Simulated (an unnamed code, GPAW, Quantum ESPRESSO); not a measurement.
# CsPbCl3: valence-band photoemission, part 3 of 8

What would valence photoemission of CsPbCl3 look like, and what sets its shape?

unnamed code, Quantum ESPRESSO 7.5 and GPAW 26.7.0; DFT, PBE, plane-wave PAW, default files, scalar-relativistic (the session's first sound run).

So far. Step 2 (Self-consistent run, DOS and bands): At this level the gap is 1.93 eV on the path. Step 4 (With PBEsol): At this level the gap is 1.80 eV on the path.

## Step 5: Quantum ESPRESSO: self-consistent run

This step: DFT, PBE, plane waves, ultrasoft GBRV pseudopotentials, scalar-relativistic (Quantum ESPRESSO 7.5).

The main run's cell is run in Quantum ESPRESSO, with other potentials, to see which digits hang on the program.

scf.in reads:

```
&control
  calculation = 'scf'
  prefix = 'pes'
  outdir = './tmp'
  pseudo_dir = './pp'
  tprnfor = .true.
  tstress = .true.
/
&system
  ibrav = 0
  nat = 5
  ntyp = 3
  ecutwfc = 40.0
  ecutrho = 200.0
  occupations = 'smearing'
  nbnd = 36
  smearing = 'fd'
  degauss = 0.00147
/
&electrons
  conv_thr = 3e-08
  mixing_beta = 0.5
  electron_maxstep = 120
/
ATOMIC_SPECIES
Pb 207.2000 pb_pbe_v1.uspp.F.UPF
Cs 132.9055 cs_pbe_v1.uspp.F.UPF
Cl 35.4500 cl_pbe_v1.4.uspp.F.UPF
CELL_PARAMETERS angstrom
 5.605000000 0.000000000 0.000000000
 0.000000000 5.605000000 0.000000000
 0.000000000 0.000000000 5.605000000
ATOMIC_POSITIONS crystal
Pb 0.500000000 0.500000000 0.500000000
Cs 0.000000000 0.000000000 0.000000000
Cl 0.500000000 0.000000000 0.500000000
Cl 0.000000000 0.500000000 0.500000000
Cl 0.500000000 0.500000000 0.000000000
K_POINTS automatic
6 6 6 0 0 0
```

Launch:

```bash
> OMP_NUM_THREADS=1 mpirun -n 4 pw.x -nk 4 -in scf.in > scf.out
```

Output:

```text
Program PWSCF v.7.5 starts

     This program is part of the open-source Quantum ESPRESSO suite
     for quantum simulation of materials; please cite
         "P. Giannozzi et al., J. Phys.:Condens. Matter 21 395502 (2009);
         "P. Giannozzi et al., J. Phys.:Condens. Matter 29 465901 (2017);
         "P. Giannozzi et al., J. Chem. Phys. 152 154105 (2020);
          URL
     in publications or presentations arising from this work. More details at

     Parallel version (MPI & OpenMP), running on       4 processor cores
     Number of MPI processes:                 4
     Threads/MPI process:                     1

     MPI processes distributed on     1 nodes
     37897 MiB available memory on the printing compute node when the environment starts

     Current dimensions of program PWSCF are:
     Max number of different atomic species (ntypx) = 10
     Max number of k-points (npk) =  40000
     Max angular momentum in pseudopotentials (lmaxx) =  4
     Message from routine setup:
     using ibrav=0 with symmetry is DISCOURAGED, use correct ibrav instead

     K-points division:     npool     =       4
     Subspace diagonalization in iterative solution of the eigenvalue problem:
     a serial algorithm will be used

     G-vector sticks info
     --------------------
     sticks:   dense  smooth     PW     G-vecs:    dense   smooth      PW
     Sum        1781    1433    421                56667    40651    6403

     Using Slab Decomposition

     bravais-lattice index     =            0
     lattice parameter (alat)  =      10.5919  a.u.
     unit-cell volume          =    1188.2928 (a.u.)^3
     number of atoms/cell      =            5
     number of atomic types    =            3
     number of electrons       =        44.00
     number of Kohn-Sham states=           36
     kinetic-energy cutoff     =      40.0000  Ry
     charge density cutoff     =     200.0000  Ry
     scf convergence threshold =      3.0E-08
     mixing beta               =       0.5000
     number of iterations used =            8  plain     mixing
     Exchange-correlation=  SLA  PW   PBX  PBC
                           (   1   4   3   4   0   0   0)

     celldm(1)=  10.591915  celldm(2)=   0.000000  celldm(3)=   0.000000
     celldm(4)=   0.000000  celldm(5)=   0.000000  celldm(6)=   0.000000

     crystal axes: (cart. coord. in units of alat)
               a(1) = (   1.000000   0.000000   0.000000 )
               a(2) = (   0.000000   1.000000   0.000000 )
               a(3) = (   0.000000   0.000000   1.000000 )

     reciprocal axes: (cart. coord. in units 2 pi/alat)
               b(1) = (  1.000000  0.000000  0.000000 )
               b(2) = (  0.000000  1.000000  0.000000 )
               b(3) = (  0.000000  0.000000  1.000000 )

     PseudoPot. # 1 for Pb read from file:
     ./pp/pb_pbe_v1.uspp.F.UPF
     Pseudo is Ultrasoft + core correction, Zval = 14.0
     Generated by new atomic code, or converted to UPF format
     Using radial grid of  899 points,  6 beta functions with:
                l(1) =   0
                l(2) =   0
                l(3) =   1
                l(4) =   1
                l(5) =   2
                l(6) =   2
     Q(r) pseudized with  6 coefficients,  rinner =    1.000   1.000   1.000
                                                       1.000   1.000

     PseudoPot. # 2 for Cs read from file:
     ./pp/cs_pbe_v1.uspp.F.UPF
     Pseudo is Ultrasoft + core correction, Zval =  9.0
     Generated by new atomic code, or converted to UPF format
     Using radial grid of  905 points,  6 beta functions with:
                l(1) =   0
                l(2) =   0
                l(3) =   1
                l(4) =   1
                l(5) =   2
                l(6) =   2
     Q(r) pseudized with  6 coefficients,  rinner =    1.500   1.500   1.500
                                                       1.500   1.500

     PseudoPot. # 3 for Cl read from file:
     ./pp/cl_pbe_v1.4.uspp.F.UPF
     Pseudo is Ultrasoft + core correction, Zval =  7.0
     Generated by new atomic code, or converted to UPF format
     Using radial grid of  909 points,  6 beta functions with:
                l(1) =   0
                l(2) =   0
                l(3) =   1
                l(4) =   1
                l(5) =   2
                l(6) =   2
     Q(r) pseudized with  8 coefficients,  rinner =    1.300   1.300   1.300
                                                       1.300   1.300

     atomic species   valence    mass     pseudopotential
     Pb               14.00   207.20000     Pb( 1.00)
     Cs                9.00   132.90550     Cs( 1.00)
     Cl                7.00    35.45000     Cl( 1.00)

     48 Sym. Ops., with inversion, found

   Cartesian axes

     site n.     atom                  positions (alat units)
         1        Pb     tau(   1) = (   0.5000000   0.5000000   0.5000000  )
         2        Cs     tau(   2) = (   0.0000000   0.0000000   0.0000000  )
         3        Cl     tau(   3) = (   0.5000000   0.0000000   0.5000000  )
         4        Cl     tau(   4) = (   0.0000000   0.5000000   0.5000000  )
         5        Cl     tau(   5) = (   0.5000000   0.5000000   0.0000000  )

     number of k points=    20  Fermi-Dirac smearing, width (Ry)=  0.0015
                       cart. coord. in units 2pi/alat
        k(    1) = (   0.0000000   0.0000000   0.0000000), wk =   0.0092593
        k(    2) = (   0.0000000   0.0000000   0.1666667), wk =   0.0555556
        k(    3) = (   0.0000000   0.0000000   0.3333333), wk =   0.0555556
        k(    4) = (   0.0000000   0.0000000  -0.5000000), wk =   0.0277778
        k(    5) = (   0.0000000   0.1666667   0.1666667), wk =   0.1111111
        k(    6) = (   0.0000000   0.1666667   0.3333333), wk =   0.2222222
        k(    7) = (   0.0000000   0.1666667  -0.5000000), wk =   0.1111111
        k(    8) = (   0.0000000   0.3333333   0.3333333), wk =   0.1111111
        k(    9) = (   0.0000000   0.3333333  -0.5000000), wk =   0.1111111
        k(   10) = (   0.0000000  -0.5000000  -0.5000000), wk =   0.0277778
        k(   11) = (   0.1666667   0.1666667   0.1666667), wk =   0.0740741
        k(   12) = (   0.1666667   0.1666667   0.3333333), wk =   0.2222222
        k(   13) = (   0.1666667   0.1666667  -0.5000000), wk =   0.1111111
        k(   14) = (   0.1666667   0.3333333   0.3333333), wk =   0.2222222
        k(   15) = (   0.1666667   0.3333333  -0.5000000), wk =   0.2222222
        k(   16) = (   0.1666667  -0.5000000  -0.5000000), wk =   0.0555556
        k(   17) = (   0.3333333   0.3333333   0.3333333), wk =   0.0740741
[...]
ethr =  4.10E-06,  avg # of iterations =  4.2

     negative rho (up, down):  5.934E-02 0.000E+00

     total energy              =    -327.65560015 Ry
     estimated scf accuracy    <       0.00003585 Ry

     iteration #  5     ecut=    40.00 Ry     beta= 0.50
     Davidson diagonalization with overlap
     c_bands:  2 eigenvalues not converged
     c_bands:  1 eigenvalues not converged
     ethr =  8.15E-08,  avg # of iterations = 13.1

     negative rho (up, down):  5.939E-02 0.000E+00

     total energy              =    -327.65565625 Ry
     estimated scf accuracy    <       0.00000502 Ry

     iteration #  6     ecut=    40.00 Ry     beta= 0.50
     Davidson diagonalization with overlap
     ethr =  1.14E-08,  avg # of iterations =  4.0

     negative rho (up, down):  5.943E-02 0.000E+00

     total energy              =    -327.65565700 Ry
     estimated scf accuracy    <       0.00000092 Ry

     iteration #  7     ecut=    40.00 Ry     beta= 0.50
     Davidson diagonalization with overlap
     ethr =  2.10E-09,  avg # of iterations =  7.2

     negative rho (up, down):  5.944E-02 0.000E+00

     total energy              =    -327.65565742 Ry
     estimated scf accuracy    <       0.00000005 Ry

     iteration #  8     ecut=    40.00 Ry     beta= 0.50
     Davidson diagonalization with overlap
     ethr =  1.03E-10,  avg # of iterations =  4.0

     negative rho (up, down):  5.943E-02 0.000E+00

     End of self-consistent calculation

          k = 0.0000 0.0000 0.0000 (  5041 PWs)   bands (ev):

   -17.1857 -12.6397 -12.6397 -12.3967 -12.3967 -12.3967 -10.9940 -10.1181
   -10.1181  -3.9875  -3.9875  -3.9875  -2.4451  -0.4963  -0.4963  -0.4963
     1.5351   1.5351   1.5351   1.6424   1.6424   1.6424   7.5263   8.4648
     8.4648   9.3752   9.3752   9.3752  10.3651  10.3651  10.3651  12.4661
    12.4661  12.4662  12.8505  14.7888

          k = 0.0000 0.0000 0.1667 (  5065 PWs)   bands (ev):

   -17.1852 -12.6396 -12.6141 -12.3971 -12.3971 -12.3967 -10.9606 -10.1967
   -10.1175  -3.9836  -3.9821  -3.9821  -2.7994  -0.4782  -0.4782   0.0906
     1.5059   1.5107   1.5107   1.6151   1.6151   1.6530   7.7839   8.6505
     8.6579   9.4569   9.4569   9.4675   9.6249  10.3901  10.3901  12.0746
    12.5059  12.5059  12.8497  13.8342

          k = 0.0000 0.0000 0.3333 (  5105 PWs)   bands (ev):

   -17.1841 -12.6395 -12.5614 -12.3978 -12.3978 -12.3967 -10.8554 -10.3943
   -10.1165  -3.9759  -3.9713  -3.9713  -3.2447  -0.4409  -0.4409   0.8375
     1.4492   1.4620   1.4620   1.5603   1.5603   1.9933   7.9290   8.5998
     9.1038   9.2186   9.5201   9.5201   9.7125  10.7040  10.7040  11.3998
    12.2730  12.2730  12.3112  12.8500

          k = 0.0000 0.0000-0.5000 (  5078 PWs)   bands (ev):

   -17.1835 -12.6395 -12.5343 -12.3982 -12.3982 -12.3966 -10.7278 -10.5690
   -10.1160  -3.9721  -3.9659  -3.9659  -3.4097  -0.4216  -0.4216   0.9723
     1.4216   1.4378   1.4378   1.5325   1.5325   2.4868   7.2067   8.8648
     9.3737   9.5094   9.5094   9.7882   9.9036  11.0389  11.1455  11.1455
    11.3397  11.8331  11.8331  12.8071

          k = 0.0000 0.1667 0.1667 (  5061 PWs)   bands (ev):

[...]
12.3388  12.6676  12.8507  13.7039

          k = 0.0000 0.1667 0.3333 (  5079 PWs)   bands (ev):

[...]
11.7182  12.5381  12.6533  12.8518

          k = 0.0000 0.1667-0.5000 (  5078 PWs)   bands (ev):

[...]
11.8681  11.9584  12.1226  12.8475

          k = 0.0000 0.3333 0.3333 (  5085 PWs)   bands (ev):

[...]
11.8380  12.4790  12.8523  12.9797

          k = 0.0000 0.3333-0.5000 (  5086 PWs)   bands (ev):

[...]
11.9596  12.0678  12.7234  12.8526

          k = 0.0000-0.5000-0.5000 (  5112 PWs)   bands (ev):

[...]
11.3269  12.0261  12.6096  12.6096

          k = 0.1667 0.1667 0.1667 (  5088 PWs)   bands (ev):

[...]
12.5810  12.5810  12.8476  13.3023

          k = 0.1667 0.1667 0.3333 (  5077 PWs)   bands (ev):

[...]
12.0881  12.2694  12.7505  12.8527

          k = 0.1667 0.1667-0.5000 (  5108 PWs)   bands (ev):

[...]
12.0278  12.1006  12.1040  12.8526

          k = 0.1667 0.3333 0.3333 (  5079 PWs)   bands (ev):

[...]
12.1411  12.3410  12.8016  12.9706

          k = 0.1667 0.3333-0.5000 (  5068 PWs)   bands (ev):

[...]
11.9533  12.2986  12.5428  12.9752

          k = 0.1667-0.5000-0.5000 (  5056 PWs)   bands (ev):

[...]
11.4689  12.3216  12.6613  12.6614

          k = 0.3333 0.3333 0.3333 (  5046 PWs)   bands (ev):

[...]
12.3820  12.3820  12.8166  12.8167

          k = 0.3333 0.3333-0.5000 (  5052 PWs)   bands (ev):

[...]
12.0841  12.5466  12.7825  12.8547

          k = 0.3333-0.5000-0.5000 (  5076 PWs)   bands (ev):

   -17.1805 -12.4963 -12.4619 -12.3997 -12.3993 -12.3993 -10.5673 -10.5673
   -10.5302  -4.7243  -4.0322  -4.0322  -4.0192   0.9128   1.0077   1.0077
     1.0105   1.4220   1.8537   1.8537   1.9597   3.7604   6.2625   6.2625
     6.9982   9.4563   9.8261   9.8492   9.8492  10.6189  11.0287  12.0472
    12.0472  12.5229  12.8539  12.9718

          k =-0.5000-0.5000-0.5000 (  5040 PWs)   bands (ev):

   -17.1801 -12.4619 -12.4619 -12.3997 -12.3997 -12.3997 -10.5659 -10.5659
   -10.5659  -4.8679  -4.0413  -4.0413  -4.0413   0.9697   0.9697   0.9697
     1.4233   1.4233   1.9621   1.9621   1.9621   4.1757   6.1186   6.1186
     6.1186   9.2849   9.7364   9.7364   9.7364  10.9442  10.9442  12.3531
    12.3531  12.3531  12.8554  13.1704

     the Fermi energy is     4.8718 ev

!    total energy              =    -327.65565744 Ry
     estimated scf accuracy    <          3.8E-09 Ry
     smearing contrib. (-TS)   =      -0.00000000 Ry
     internal energy E=F+TS    =    -327.65565744 Ry

     The total energy is F=E-TS. E is the sum of the following terms:
     one-electron contribution =    -101.32248528 Ry
     hartree contribution      =      70.68399446 Ry
     xc contribution           =    -122.07574452 Ry
     ewald contribution        =    -174.94142210 Ry

     convergence has been achieved in   8 iterations

     negative rho (up, down):  5.943E-02 0.000E+00

     Forces acting on atoms (cartesian axes, Ry/au):

     atom    1 type  1   force =     0.00000000    0.00000000    0.00000000
     atom    2 type  2   force =     0.00000000    0.00000000    0.00000000
     atom    3 type  3   force =     0.00000000    0.00000000    0.00000000
     atom    4 type  3   force =     0.00000000    0.00000000    0.00000000
     atom    5 type  3   force =     0.00000000    0.00000000    0.00000000

     Total force =     0.000000     Total SCF correction =     0.000000

     Computing stress (Cartesian axis) and pressure

     negative rho (up, down):  5.943E-02 0.000E+00
          total   stress  (Ry/bohr**3)                   (kbar)     P=       16.98
   0.00011541   0.00000000   0.00000000           16.98        0.00        0.00
   0.00000000   0.00011541   0.00000000            0.00       16.98        0.00
   0.00000000   0.00000000   0.00011541            0.00        0.00       16.98

     XML data file, charge density, pseudopotentials, collected wavefunctions

     Called by init_run:

     Called by electrons:

     Called by c_bands:

     Called by *egterg:

     Called by h_psi:

     General routines

     Parallel routines

=------------------------------------------------------------------------------=
   JOB DONE.
=------------------------------------------------------------------------------=
```

Numbers from this step:

```yaml
free_energy: -4457.9823 eV
fermi_energy: 4.872 eV
pressure: 1.698 GPa
gap_on_the_k_mesh: 1.943 eV
```

At this level the gap is 1.94 eV on the k-mesh of the self-consistent run, which can miss the band edges.

(Part 3 of 8 ends here.)

[Logs are printed without paths, hosts, clocks, repeated set-up lines and the standing remarks that a program may print on its own settings, such as how far it seeks lower states.]

[Hosts, paths, dates, database ids (printed as entryN), source tags and the programs' standing remarks are cut or masked in the printed files.]

[Maps of the electrostatic potential energy from the unnamed code leave out the sawtooth potential of an applied field or a dipole correction, so their vacuum need not be flat; work functions include it.]

[Peak lists hold at most the 14 tallest peaks of each spectrum; further lines can be left out.]
